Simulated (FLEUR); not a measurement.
# Fixed-spin-moment curve of TiFe with FLEUR, part 2 of 2

Aim: the energy of TiFe as a function of its total spin moment.

FLEUR MaX-R8.1; PBE; all-electron FLAPW, Dirac cores, scalar-relativistic bands.

So far. Step 2 (Unconstrained state): After 41 cycles the seed has died away: no moment is left. Step 3 (No spin polarisation): Its energy lies -0.0 meV a cell from the free run's.

## Step 4: Moment fixed at 0.075 μB

Two Fermi energies hold the total moment; the run starts from the free run's density.

Contents of inp.xml:

```
<?xml version="1.0" encoding="UTF-8" standalone="no"?>
<fleurInput fleurInputVersion="0.39">
   <comment>
      TiFe
   </comment>
   <calculationSetup>
      <cutoffs Kmax="3.6" Gmax="10.8" GmaxXC="10.8" numbands="0"/>
      <scfLoop itmax="120" minDistance="0.00002" maxIterBroyd="15" imix="Anderson" alpha="0.05" precondParam="0.0" spinf="2.0" sdNocoIR="T"/>
      <coreElectrons ctail="T" frcor="F" kcrel="0" coretail_lmax="0"/>
      <xcFunctional name="pbe" relativisticCorrections="F"/>
      <magnetism jspins="2" fixed_moment="0.075"/>
      <soc l_soc="F" theta="0.0" phi="0.0" spav="F"/>
      <expertModes spex="0" secvar="F"/>
      <geometryOptimization l_f="F" forcealpha="1.0" forcemix="BFGS" epsdisp="0.00001" epsforce="0.00001"/>
      <ldaU l_linMix="F" mixParam="0.05" spinf="1.0"/>
   </calculationSetup>
   <cell>
      <bzIntegration valenceElectrons="28.0" mode="hist" fermiSmearingEnergy="0.00183747">
         <kPointListSelection listName="default-1"/>
         <xi:include xmlns:xi="http://www.w3.org/2001/XInclude" href="kpts.xml"> </xi:include>
      </bzIntegration>
      <xi:include xmlns:xi="http://www.w3.org/2001/XInclude" href="sym.xml"> </xi:include>
      <bulkLattice scale="1.0">
         <bravaisMatrix>
            <row-1>    5.6238249468095995     0.0000000000000000     0.0000000000000000</row-1>
            <row-2>    0.0000000000000000     5.6238249468095995     0.0000000000000000</row-2>
            <row-3>    0.0000000000000000     0.0000000000000000     5.6238249468095995</row-3>
         </bravaisMatrix>
      </bulkLattice>
   </cell>
   <atomSpecies>
      <species name="Titanium (Ti)" element="Ti" atomicNumber="22">
         <mtSphere radius="2.37" gridPoints="783" logIncrement="0.015"/>
         <atomicCutoffs lmax="8" lnonsphr="6"/>
         <electronConfig flipSpins="F">
            <coreConfig>(1s1/2) (2s1/2) (2p1/2) (2p3/2)</coreConfig>
            <valenceConfig>(3s1/2) (3p1/2) (3p3/2) (4s1/2) (3d3/2) (3d5/2)</valenceConfig>
            <stateOccupation state="(3d3/2)" spinUp="0.400000" spinDown="0.400000"/>
            <stateOccupation state="(3d5/2)" spinUp="0.600000" spinDown="0.600000"/>
         </electronConfig>
         <energyParameters s="4" p="4" d="3" f="4"/>
         <lo type="SCLO" l="0" n="3" eDeriv="0"/>
         <lo type="SCLO" l="1" n="3" eDeriv="0"/>
      </species>
      <species name="Iron (Fe) 2.800" element="Fe" atomicNumber="26">
         <mtSphere radius="2.37" gridPoints="783" logIncrement="0.016"/>
         <atomicCutoffs lmax="8" lnonsphr="6"/>
         <electronConfig flipSpins="F">
            <coreConfig>(1s1/2) (2s1/2) (2p1/2) (2p3/2)</coreConfig>
            <valenceConfig>(3s1/2) (3p1/2) (3p3/2) (4s1/2) (3d3/2) (3d5/2)</valenceConfig>
            <stateOccupation state="(3d3/2)" spinUp="1.4" spinDown="1.0"/>
            <stateOccupation state="(3d5/2)" spinUp="3.0" spinDown="0.6"/>
         </electronConfig>
         <energyParameters s="4" p="4" d="3" f="4"/>
         <lo type="SCLO" l="0" n="3" eDeriv="0"/>
         <lo type="SCLO" l="1" n="3" eDeriv="0"/>
      </species>
   </atomSpecies>
   <atomGroups>
      <atomGroup species="Titanium (Ti)">
         <relPos label="                   1">1.000/2.000 1.000/2.000 1.000/2.000</relPos>
         <force calculate="T" relaxXYZ="TTT"/>
      </atomGroup>
      <atomGroup species="Iron (Fe) 2.800">
         <relPos label="                   2">.0000000000 .0000000000 .0000000000</relPos>
         <force calculate="T" relaxXYZ="TTT"/>
      </atomGroup>
   </atomGroups>
   <output dos="F" band="F" slice="F">
      <bandDOS minEnergy="-.5*Htr" maxEnergy="0.5*Htr" sigma="0.015" storeEVData="T"/>
      <plotting iplot="0" polar="F">
         <plot TwoD="T" vec1="  1.0  0.0  0.0" vec2="  0.0  1.0  0.0" vec3="  0.0  0.0  1.0" zero="  0.0  0.0  0.0" file="plot"/>
      </plotting>
      <moessbauerParams electricFieldGradient="F" isomerShift="F" coreHyperfine="F" valenceHyperfine="F"/>
   </output>
</fleurInput>
```

Run with:

```sh
$ OMP_NUM_THREADS=1 mpirun -n 4 fleur_MPI > fleur.log
```

What it wrote:

```text
[banner, memory and clock lines left out]
Welcome to FLEUR        (www.flapw.de)
      MaX-Release 8.1          (www.max-centre.eu)

 ========== k-point set info ==========
 Selected k-point list: default-1
 k-point list type: mesh
 12 x 12 x 12
 Number of k points: 84

 [... set-up left out ...]
 Iteration:     1   Distance:       0.98786629 me/bohr^3
 Iteration:     2   Distance:       0.94252143 me/bohr^3
 Iteration:     3   Distance:       0.86893024 me/bohr^3
 Iteration:     4   Distance:       0.17832407 me/bohr^3
 Iteration:     5   Distance:       0.15169195 me/bohr^3
 Iteration:     6   Distance:       0.24632228 me/bohr^3
 Iteration:     7   Distance:       0.15920486 me/bohr^3
 Iteration:     8   Distance:       0.05162458 me/bohr^3
[... lines left out ...]
 Iteration:    15   Distance:       0.00010281 me/bohr^3
 Iteration:    16   Distance:       0.00010444 me/bohr^3
 Iteration:    17   Distance:       0.00010325 me/bohr^3
 Iteration:    18   Distance:       0.00005105 me/bohr^3
 Iteration:    19   Distance:       0.00002459 me/bohr^3
 Iteration:    20   Distance:       0.00000989 me/bohr^3

 ********************************************************************
 Run finished successfully
 Stop message:
   all done
 ********************************************************************

--- out.xml (last complete iteration) ---
<iteration numberForCurrentRun="   20" overallNumber="   61">
         [... left out ...]
         <bandgap value="0.0325159632" units="eV"/>
         <sumValenceSingleParticleEnergies value="-10.0166604253" units="Htr"/>
         <bandgap value="0.0983152341" units="eV"/>
         <sumValenceSingleParticleEnergies value="-20.0408425793" units="Htr"/>
         <FermiEnergy value="0.3676857084" units="Htr"/>
         <FixedTotalMoment fermiEnergyUp="0.3771962124" fermiEnergyDown="0.3676857084" units="Htr"/>
         [... left out ...]
         <magneticMomentsInMTSpheres units="muBohr">
            <globalMagMoment atomType="1" vec="0.00000   0.00000  -0.00052"/>
            <globalMagMoment atomType="2" vec="0.00000   0.00000   0.07488"/>
         </magneticMomentsInMTSpheres>
         [... left out ...]
         <totalEnergy value="    -2126.6517507681" units="Htr">
            <sumOfEigenvalues value="    -1231.6311505497">
               <coreElectrons value="-1211.5903079704"/>
               <valenceElectrons value="-20.0408425793"/>
            </sumOfEigenvalues>
         [... left out ...]
            <freeEnergy value="-2126.6519459655"/>
            <extrapolationTo0K value="-2126.6518483668"/>
         </totalEnergy>
         <densityConvergence units="me/bohr^3">
            <chargeDensity spin="1" distance="0.0000069778"/>
            <chargeDensity spin="2" distance="0.0000060781"/>
            <overallChargeDensity distance="0.0000085658"/>
            <spinDensity distance="0.0000098941"/>
         </densityConvergence>
      </iteration>
```

It took 11 s on 4 MPI ranks of Intel Xeon 6975P-C (Granite Rapids), shared host; peak memory 0.23 GiB.

Read from the output:

- magnetization: 0.075 μB

Its energy lies +5.5 meV a cell from the free run's.

## Step 5: Moment fixed at 0.15 μB

inp.xml: that of step 4 with these lines changed.

```diff
@@ -10,3 +10,3 @@
       <xcFunctional name="pbe" relativisticCorrections="F"/>
-      <magnetism jspins="2" fixed_moment="0.075"/>
+      <magnetism jspins="2" fixed_moment="0.15"/>
       <soc l_soc="F" theta="0.0" phi="0.0" spav="F"/>
```

What it wrote:

```text
[banner, memory and clock lines left out]
Welcome to FLEUR        (www.flapw.de)
      MaX-Release 8.1          (www.max-centre.eu)

 ========== k-point set info ==========
 Selected k-point list: default-1
 k-point list type: mesh
 12 x 12 x 12
 Number of k points: 84

 [... set-up left out ...]
 Iteration:     1   Distance:       2.03983848 me/bohr^3
 Iteration:     2   Distance:       1.94742453 me/bohr^3
 Iteration:     3   Distance:       1.81399702 me/bohr^3
 Iteration:     4   Distance:       0.45957900 me/bohr^3
 Iteration:     5   Distance:       0.39779388 me/bohr^3
[...]
<sumOfEigenvalues value="    -1231.6051613351">
               <coreElectrons value="-1211.5770241473"/>
               <valenceElectrons value="-20.0281371878"/>
            </sumOfEigenvalues>
         [... left out ...]
            <freeEnergy value="-2126.6514641927"/>
            <extrapolationTo0K value="-2126.6513273714"/>
         </totalEnergy>
         <densityConvergence units="me/bohr^3">
            <chargeDensity spin="1" distance="0.0000058369"/>
            <chargeDensity spin="2" distance="0.0000032842"/>
            <overallChargeDensity distance="0.0000054386"/>
            <spinDensity distance="0.0000077545"/>
         </densityConvergence>
      </iteration>
```

Elapsed: 12 s, on 4 MPI ranks; peak memory 0.23 GiB.

Numbers from this step:

| Property | Result |
| --- | --- |
| magnetization | 0.15 μB |

Its energy lies +18.7 meV a cell from the free run's.

## Step 6: Moment fixed at 0.225 μB

inp.xml: that of step 5 with these lines changed.

```diff
@@ -10,3 +10,3 @@
       <xcFunctional name="pbe" relativisticCorrections="F"/>
-      <magnetism jspins="2" fixed_moment="0.15"/>
+      <magnetism jspins="2" fixed_moment="0.225"/>
       <soc l_soc="F" theta="0.0" phi="0.0" spav="F"/>
```

What it wrote:

```text
[banner, memory and clock lines left out]
Welcome to FLEUR        (www.flapw.de)
      MaX-Release 8.1          (www.max-centre.eu)

 ========== k-point set info ==========
 Selected k-point list: default-1
 k-point list type: mesh
 12 x 12 x 12
 Number of k points: 84

 [... set-up left out ...]
 Iteration:     1   Distance:       3.18187789 me/bohr^3
 Iteration:     2   Distance:       3.03321455 me/bohr^3
 Iteration:     3   Distance:       2.79761791 me/bohr^3
 Iteration:     4   Distance:       0.78787092 me/bohr^3
 Iteration:     5   Distance:       0.69920898 me/bohr^3
[...]
<sumOfEigenvalues value="    -1231.5798844997">
               <coreElectrons value="-1211.5635318680"/>
               <valenceElectrons value="-20.0163526317"/>
            </sumOfEigenvalues>
         [... left out ...]
            <freeEnergy value="-2126.6508308223"/>
            <extrapolationTo0K value="-2126.6506640783"/>
         </totalEnergy>
         <densityConvergence units="me/bohr^3">
            <chargeDensity spin="1" distance="0.0000077139"/>
            <chargeDensity spin="2" distance="0.0000082882"/>
            <overallChargeDensity distance="0.0000132637"/>
            <spinDensity distance="0.0000089705"/>
         </densityConvergence>
      </iteration>
```

Elapsed: 16 s, on 4 MPI ranks; peak memory 0.23 GiB; 63 s of CPU time.

Numbers from this step:

| Property | Result |
| --- | --- |
| magnetization | 0.225 μB |

Its energy lies +35.9 meV a cell from the free run's.

## Step 7: All moments

The other moments were run in the same way.

Energy over the lowest against total spin moment:

```tsv
total spin moment (μB a cell)	energy over the lowest (meV a cell)
0.000	0
0.000	0.00137
0.075	5.54
0.150	18.7
0.225	35.9
0.300	55.8
0.375	75.8
0.450	95.2
0.525	114
0.600	133
```

Moment, largest sphere moment against total spin moment:

```tsv
total spin moment (μB a cell)	moment, largest sphere moment (μB)
0.000	0
0.000	0
0.075	0.0749
0.150	0.185
0.225	0.309
0.300	0.453
0.375	0.606
0.450	0.752
0.525	0.884
0.600	0.999
```

## Step 8: Outcome

```yaml
moment_of_the_free_run: 0 μB a cell
moment_of_the_lowest_point: 0 μB a cell
energy_of_the_spinless_run: 0 meV a cell over the lowest
```

The curve is lowest at zero moment. The free run fell to the same state without moments. Opposed orders, which also have no total moment, were not run.

[Logs and program files are shortened in this print: banners, set-up blocks, solver, clock and traceback lines can be left out without a mark of their own.]

[Logs are printed without paths, hosts, clocks, repeated set-up lines and the standing remarks that a program may print on its own settings, such as how far it seeks lower states.]

[Hosts, paths, dates, database ids (printed as entryN), source tags and the programs' standing remarks are cut or masked in the printed files.]

[Where a cell is said to come from a database of computed structures, the database is the Materials Project.]
